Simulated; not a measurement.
# PbO (model structure): convergence and level of theory in optics

Settings are changed, step by step, from a base run on PbO (model structure). The structure is a model built here, which may or may not match a known phase.

Program: an electronic-structure code. Level of theory: DFT, PBE, plane-wave PAW, default files, scalar-relativistic, independent-particle optical response without local fields. Results are calculated unless marked as measured.

Report form: the programs' logs are mostly left out.

**1. The starting structure**

The cell holds 4 atoms: 2 Pb and 2 O. Its edges and angles: a = 3.990 Å, b = 3.990 Å, c = 28.598 Å, α = 90.0°, β = 90.0°, γ = 90.0°. All Sn replaced by Pb in a single layer of SnO. Vacuum lies along c. The height across the vacuum is the one that the program set for its solve, not the one typed.

**2. Relaxation**

The structure was built or cut out here, so it is relaxed before any spectrum is computed.

This step: DFT, PBE, plane-wave PAW, default files, scalar-relativistic, relaxation.

The input, input.yaml:

```yaml
crystal:
  lattice:
    - [3.99017188, 0.0, 0.0]
    - [-0.00128858, 3.99017168, 0.0]
    - [0.0, 0.0, 18.32770384]
  atoms:
    - { symbol: Pb, position: [0.0, 0.0, 0.43454613] }
    - { symbol: Pb, position: [0.5, 0.5, 0.56545387] }
    - { symbol: O, position: [0.498491, 0.001509, 0.5] }
    - { symbol: O, position: [0.998491, 0.501509, 0.5] }
  periodic: [true, true, false]
kpoints:
  mp_grid: { grid: [7, 7, 1] }
scf:
  occupations: { method: fermi_dirac, width: 0.05 }
hamiltonian:
  xc: pbe
  pseudopotentials: { kind: paw }
output:
  forces: true
  stress: true
relax:
  f_tol: 0.02
  max_steps: 50
  cell: {}
```

On the command line:

```bash
dft run input.yaml --threads 4 --pin off --max-ram 8192MiB --backend cpu --events-out ev --progress --plain --runs-dir out
```

Run time: 13 s. Hardware: 4 threads of Intel Xeon 6975P-C (Granite Rapids), shared host; peak memory 0.92 GiB; 47 s of CPU time.

With the open boundary the program solves in a cell lengthened to 28.6 Å along the normal; volumes below are of that cell.

Step by step:

```csv
step,energy less that of the first step (eV),largest force component (eV/Å),volume (Å³)
1,0.0000,0.2839,455.33
2,-0.0067,0.2764,461.92
3,-0.0127,0.0323,466.06
4,-0.0125,0.0075,467.79
5*,-0.0174,0.0075,467.79
6,-0.0171,0.0002,468.86
7*,-0.0175,0.0002,468.86
```

Relaxation steps marked * repeat the geometry before them on a plane-wave basis chosen anew for their cell, so energy and pressure can jump there.

The run keeps the 4 symmetry operations that it works with, so distortions that break them were not tested.

```csv
cell as run,before,after,change
a (Å),3.990,4.049,+1.5 %
b (Å),3.990,4.049,+1.5 %
γ (°),90.02,90.00,-0.0 %
```

Final coordinates:

```xyz
4
Lattice="4.0490 0.0007 0.0000 -0.0006 4.0490 0.0000 0.0000 0.0000 28.5985" Properties=species:S:1:pos:R:3
Pb   -0.0030    0.0030    7.9689
Pb    2.0212    2.0279   10.3588
O     2.0214    0.0034    9.1639
O     4.0456    2.0283    9.1639
```

The relaxation ends with a largest force component of 1.9e-4 eV/Å.

**3. Spectrum**

With the density converged, the vertical transitions are summed over the zone.

This step: DFT, PBE, plane-wave PAW, default files, scalar-relativistic, independent-particle optical response without local fields.

The input, input.yaml:

```yaml
crystal:
  lattice:
    - [4.049035144, 0.0006599935, 0.0]
    - [-0.0006475958, 4.049035146, 0.0]
    - [0.0, 0.0, 17.39]
  atoms:
    - { symbol: Pb, position: [-0.0007487753, 0.0007487753, 0.4312860252] }
    - { symbol: Pb, position: [0.4992512247, 0.5007487753, 0.5687139748] }
    - { symbol: O, position: [0.4992397753, 0.0007602247, 0.5] }
    - { symbol: O, position: [0.9992397753, 0.5007602247, 0.5] }
kpoints:
  mp_grid: { grid: [7, 7, 1] }
scf:
  occupations: { method: fixed }
hamiltonian:
  xc: pbe
  pseudopotentials: { kind: paw }
output:
  optics:
    e_range: [0, 15]
    de: 0.05
    sigma: 0.1
    nscf_kmesh: { grid: [12, 12, 1] }
    bands: { spectra_wanted_up_to: 15 }
```

Wall time 14 s (4 threads); peak memory 1.5 GiB; 52 s of CPU time.

Read-outs, printed or worked out from the files:

| Property | Result |
| --- | --- |
| static polarisability along x | 2.129 Å |
| onset (0.5 % absorbance, or the direct gap if higher) | 3.428 eV |
| strongest absorbance peak | 4.456 eV |
| peak absorbance | 14.96 % |
| least direct gap on the mesh | 2.501 eV |
| bands summed | 81 |
| spectra valid up to | 20.92 eV |
| program's estimate of the k-sum error in Im epsilon | 0.12 % |
| electrons in the f-sum | 21.58 |

The absorbance of the free sheet, E ∥ x or y has structure finer than the step of the table below, so its rows give means over 0.5 eV, whole bins alone (the curve runs from 0 to 15 eV). Peaks (eV: height): 4.15: 14.1, 4.45: 14.9, 5.05: 8.78, 5.60: 10.7, 6.30: 12.4, 7.10: 10.5, 8.35: 7.42.

Table of absorbance of the free sheet, E ∥ x or y by photon energy; means over each step:

```csv
photon energy (eV),"absorbance of the free sheet, E ∥ x or y (%)"
2.5,9.9e-5
3.0,0.0138
3.5,3.26
4.0,11.1
4.5,10.7
5.0,7.26
5.5,8.70
6.0,9.63
6.5,10.8
7.0,9.85
7.5,7.91
8.0,4.79
8.5,5.54
9.0,3.46
9.5,5.82
10.0,5.08
10.5,5.21
11.0,4.82
11.5,3.50
12.0,3.76
12.5,3.40
13.0,3.66
13.5,3.50
14.0,4.26
14.5,4.08
```

**4. Spin-orbit coupling**

Spin-orbit coupling splits p, d and f bands, most on heavy atoms, and doubles the states to solve for.

This step: DFT, PBE, plane-wave PAW, default files, with spin-orbit coupling, independent-particle optical response without local fields.

Edit input.yaml of step 3 so:

```diff
@@ -16,3 +16,6 @@
   xc: pbe
-  pseudopotentials: { kind: paw }
+  pseudopotentials: { kind: paw_fr }
+magnetization:
+  noncollinear: true
+  spin_orbit: true
 output:
```

Run time: 2.4 min. Hardware: 4 threads; peak memory 3.2 GiB.

Read-outs, printed or worked out from the files:

* static polarisability along x: 2.210 Å
* onset (0.5 % absorbance, or the direct gap if higher): 3.355 eV
* strongest absorbance peak: 4.316 eV
* peak absorbance: 16.92 %
* least direct gap on the mesh: 2.422 eV
* bands summed: 159
* spectra valid up to: 20.84 eV
* program's estimate of the k-sum error in Im epsilon: 0.11 %
* electrons in the f-sum: 21.30

The absorbance of the free sheet has structure finer than the step of the table below, so its rows give means over 0.5 eV, whole bins alone (the curve runs from 0 to 15 eV). Peaks (eV: height): base run 4.15: 14.1, 4.45: 14.9, 5.05: 8.78, 5.60: 10.7, 6.30: 12.4, 7.10: 10.5, 8.35: 7.42; spin-orbit coupling 4.30: 16.9, 6.45: 11.3, 9.45: 6.50.

The runs together. The absorbance of the free sheet by photon energy; means over each step:

```csv
photon energy (eV),base run (%),spin-orbit coupling (%)
2.0,0,0
2.5,9.9e-5,0.0364
3.0,0.0138,0.0789
3.5,3.26,4.33
4.0,11.1,13.7
4.5,10.7,10.3
5.0,7.26,5.59
5.5,8.70,7.98
6.0,9.63,9.96
6.5,10.8,10.3
7.0,9.85,8.55
7.5,7.91,7.10
8.0,4.79,4.93
8.5,5.54,5.28
9.0,3.46,4.40
9.5,5.82,5.77
10.0,5.08,4.57
10.5,5.21,4.75
11.0,4.82,4.49
11.5,3.50,3.68
12.0,3.76,3.77
12.5,3.40,3.22
13.0,3.66,3.43
13.5,3.50,3.51
14.0,4.26,3.83
14.5,4.08,4.12
```

The static polarisability goes from 2.13 to 2.21 Å, the least direct gap goes from 2.50 to 2.42 eV, the onset goes from 3.43 to 3.36 eV and the strongest peak goes from 4.46 to 4.32 eV, at 10 times the base run's time.

**5. Open boundary along the normal**

Images of the sheet along the normal can still act on each other, so their distance or their coupling is changed.

This step: DFT, PBE, plane-wave PAW, default files, scalar-relativistic, independent-particle optical response without local fields.

Edit input.yaml of step 4 so:

```diff
@@ -10,2 +10,3 @@
     - { symbol: O, position: [0.9992397753, 0.5007602247, 0.5] }
+  periodic: [true, true, false]
 kpoints:
@@ -16,6 +17,3 @@
   xc: pbe
-  pseudopotentials: { kind: paw_fr }
-magnetization:
-  noncollinear: true
-  spin_orbit: true
+  pseudopotentials: { kind: paw }
 output:
```

Wall time 28 s (4 threads); peak memory 2.2 GiB.

Read-outs, printed or worked out from the files:

| Item | Value |
| --- | --- |
| static polarisability along x | 2.129 Å |
| onset (0.5 % absorbance, or the direct gap if higher) | 3.429 eV |
| strongest absorbance peak | 4.456 eV |
| peak absorbance | 14.97 % |
| least direct gap on the mesh | 2.501 eV |
| bands summed | 106 |
| spectra valid up to | 21.65 eV |
| program's estimate of the k-sum error in Im epsilon | 0.14 % |
| electrons in the f-sum | 21.91 |

The absorbance of the free sheet has structure finer than the step of the table below, so its rows give means over 0.5 eV, whole bins alone (the curve runs from 0 to 15 eV). Peaks (eV: height): base run 4.15: 14.1, 4.45: 14.9, 5.05: 8.78, 5.60: 10.7, 6.30: 12.4, 7.10: 10.5, 8.35: 7.42; open boundary along the normal 4.15: 14.1, 4.45: 15.0, 5.05: 8.78, 5.60: 11.2, 6.30: 12.1, 7.10: 10.6, 9.60: 7.42.

The runs together. Absorbance of the free sheet against photon energy; means over each step:

```csv
photon energy (eV),base run (%),open boundary along the normal (%)
2.5,9.9e-5,1.0e-4
3.0,0.0138,0.0140
3.5,3.26,3.25
4.0,11.1,11.1
4.5,10.7,10.7
5.0,7.26,7.24
5.5,8.70,8.71
6.0,9.63,9.64
6.5,10.8,10.7
7.0,9.85,10.1
7.5,7.91,7.72
8.0,4.79,5.42
8.5,5.54,4.28
9.0,3.46,4.07
9.5,5.82,6.01
10.0,5.08,5.30
10.5,5.21,5.17
11.0,4.82,4.35
11.5,3.50,3.47
12.0,3.76,3.83
12.5,3.40,3.52
13.0,3.66,3.63
13.5,3.50,3.88
14.0,4.26,4.14
14.5,4.08,3.88
```

The static polarisability stays at 2.13 Å, the least direct gap stays at 2.50 eV, the onset stays at 3.43 eV and the strongest peak stays at 4.46 eV, at 2.0 times the base run's time.

**6. A changed input**

In this try the input is made faulty on purpose, to show what that does.

Edit input.yaml of step 5 so:

```diff
@@ -10,3 +10,2 @@
     - { symbol: O, position: [0.9992397753, 0.5007602247, 0.5] }
-  periodic: [true, true, false]
 kpoints:
@@ -15,2 +14,4 @@
   occupations: { method: fixed }
+  n_extra_bands: 1
+  max_iter: 60
 hamiltonian:
@@ -24,2 +25,2 @@
     nscf_kmesh: { grid: [12, 12, 1] }
-    bands: { spectra_wanted_up_to: 15 }
+    bands: scf
```

Elapsed: 6.8 s, on 4 threads; peak memory 0.9 GiB.

The run finished. A setting was moved off its sound value on purpose, so it serves as a test and not as the result.

The fault put into the input: too few empty bands for the window (output.optics.bands = "scf" and scf.n_extra_bands = 1).

The cure is to go back to the base run's input.

The static polarisability goes from 2.13 to 0.570 Å and the least direct gap stays at 2.50 eV, in 50 % of the base run's time.

The runs together. Absorbance of the free sheet against photon energy; read off at these points:

```csv
photon energy (eV),sound run (%),this run (%)
2.50,0,-
3.00,0.00978,-
3.50,2.08,-
4.00,12.4,-
4.15,14.1,-
4.50,14.0,-
5.00,8.21,-
5.50,9.35,-
5.60,10.7,-
6.00,9.52,-
6.30,12.4,-
6.50,11.2,-
7.00,10.1,-
7.10,10.5,-
7.50,7.99,-
8.00,4.45,-
8.50,5.39,-
9.00,3.31,-
9.50,6.39,-
10.00,4.60,-
10.50,4.95,-
11.00,4.67,-
11.50,3.28,-
12.00,4.03,-
12.50,3.39,-
13.00,3.68,-
13.50,3.13,-
14.00,4.47,-
14.50,4.01,-
15.00,5.05,-
```

**7. Settings drawn wide**

A setting or two is moved away from the usual value to see whether the spectrum cares.

Edit input.yaml of step 6 so:

```diff
@@ -15,3 +15,2 @@
   n_extra_bands: 1
-  max_iter: 60
 hamiltonian:
@@ -25,2 +24,2 @@
     nscf_kmesh: { grid: [12, 12, 1] }
-    bands: scf
+    bands: { spectra_wanted_up_to: 15 }
```

Run time: 14 s. Hardware: 4 threads; peak memory 1.5 GiB; 53 s of CPU time.

This step gave:

```
onset (0.5 % absorbance, or the direct gap if higher) : 3.428 eV
peak absorbance                                       : 14.96 %
bands summed                                          : 81
spectra valid up to                                   : 20.92 eV
program's estimate of the k-sum error in Im epsilon   : 0.12 %
electrons in the f-sum                                : 21.58
```

The absorbance of the free sheet has structure finer than the step of the table below, so its rows give means over 0.5 eV, whole bins alone (the curve runs from 0 to 15 eV). Peaks (eV: height): base run 4.15: 14.1, 4.45: 14.9, 5.05: 8.78, 5.60: 10.7, 6.30: 12.4, 7.10: 10.5, 8.35: 7.42; settings drawn wide 4.15: 14.1, 4.45: 14.9, 5.05: 8.78, 5.60: 10.7, 6.30: 12.4, 7.10: 10.5, 8.35: 7.42.

The runs together. Absorbance of the free sheet against photon energy; means over each step:

```csv
photon energy (eV),base run (%),settings drawn wide (%)
2.5,9.9e-5,9.9e-5
3.0,0.0138,0.0138
3.5,3.26,3.26
4.0,11.1,11.1
4.5,10.7,10.7
5.0,7.26,7.26
5.5,8.70,8.70
6.0,9.63,9.63
6.5,10.8,10.8
7.0,9.85,9.85
7.5,7.91,7.91
8.0,4.79,4.79
8.5,5.54,5.54
9.0,3.46,3.46
9.5,5.82,5.82
10.0,5.08,5.08
10.5,5.21,5.21
11.0,4.82,4.82
11.5,3.50,3.50
12.0,3.76,3.76
12.5,3.40,3.40
13.0,3.66,3.66
13.5,3.50,3.50
14.0,4.26,4.26
14.5,4.08,4.08
```

The static polarisability stays at 2.13 Å, the least direct gap stays at 2.50 eV, the onset stays at 3.43 eV and the strongest peak stays at 4.46 eV, at about the same cost.

**8. Uniaxial strain, x +4.0 %**

Deforming the cell changes overlaps and with them gaps and oscillator strengths.

input.yaml, the sections that differ from step 7:

```yaml
crystal:
  lattice:
    - [4.2109965498, 0.0006599935, 0.0]
    - [-0.0006734996, 4.049035146, 0.0]
    - [0.0, 0.0, 17.39]
  atoms:
    - { symbol: Pb, position: [-0.0007487753, 0.0007487753, 0.4312860252] }
    - { symbol: Pb, position: [0.4992512247, 0.5007487753, 0.5687139748] }
    - { symbol: O, position: [0.4992397753, 0.0007602247, 0.5] }
    - { symbol: O, position: [0.9992397753, 0.5007602247, 0.5] }
kpoints:
  mp_grid: { grid: [6, 7, 1] }
scf:
  occupations: { method: fixed }
# hamiltonian, output: as in step 7
```

The job ended after 35 s (4 threads; peak memory 2.5 GiB).

Numbers from this step:

| Property | Result |
| --- | --- |
| static polarisability along x | 2.127 Å |
| onset (0.5 % absorbance, or the direct gap if higher) | 3.216 eV |
| strongest absorbance peak | 4.373 eV |
| peak absorbance | 13.61 % |
| least direct gap on the mesh | 2.363 eV |
| bands summed | 83 |
| spectra valid up to | 20.93 eV |
| program's estimate of the k-sum error in Im epsilon | 0.14 % |
| electrons in the f-sum | 21.45 |

The atoms keep their fractional positions in the strained cell; they aren't relaxed.

The static polarisability stays at 2.13 Å, the least direct gap goes from 2.50 to 2.36 eV, the onset goes from 3.43 to 3.22 eV and the strongest peak goes from 4.46 to 4.37 eV, at 2.6 times the base run's time.

**9. Cost and result**

Missteps, static runs and runs along another axis are left out of this table.

Times are for 4 threads of Intel Xeon 6975P-C (Granite Rapids), shared host. Results by setting:

```csv
no.,run,static polarisability along x (Å),"onset (0.5 % absorbance, or the direct gap if higher) (eV)",least direct gap on the mesh (eV),strongest absorbance peak (eV),time,memory (GiB)
1,spectrum,2.129,3.428,2.501,4.456,14 s,1.5
2,spin-orbit coupling,2.210,3.355,2.422,4.316,2.4 min,3.2
3,open boundary along the normal,2.129,3.429,2.501,4.456,28 s,2.2
4,settings drawn wide,2.129,3.428,2.501,4.456,14 s,1.5
5,"uniaxial strain, x +4.0 %",2.127,3.216,2.363,4.373,35 s,2.5
```

**10. Outcome**

- static polarisability along x: 2.13 Å
- onset (0.5 % absorbance, or the direct gap if higher): 3.43 eV
- strongest absorbance peak: 4.46 eV
- peak absorbance: 15.0 %

In words: The static polarisability, missteps apart, moves most in “spin-orbit coupling” (+4 %). It changes by under 1 % in “uniaxial strain, x +4.0 %”, “open boundary along the normal” and “settings drawn wide”. The absorbance passes 0.5 % only at 3.43 eV, 0.93 eV above the least direct gap: the lowest transitions are weak or forbidden for this polarisation, or few states take part. Across the runs of step 9 the static polarisability along x runs from 2.13 Å (uniaxial strain, x +4.0 %) to 2.21 Å (spin-orbit coupling), while the wall time spans a factor of 10. Excitons and phonon-assisted transitions are missing, and so are local fields; PBE gaps are as a rule too small, which pulls the onset down and the polarisability up, while the missing spin-orbit coupling works the other way with such heavy atoms. In the base run ε includes the program's bounded estimate of what the bands above those summed add. Spin-orbit coupling is left out of the base run although heavy atoms are present. In the base run the cell is 17.4 Å high, and the in-plane polarisability is (ε − 1) times that height over 4π; a run in another cell uses its own height.

[Logs are printed without paths, hosts, clocks, repeated set-up lines and the standing remarks that a program may print on its own settings, such as how far it seeks lower states.]

[Hosts, paths, dates, database ids (printed as entryN), source tags and the programs' standing remarks are cut or masked in the printed files.]
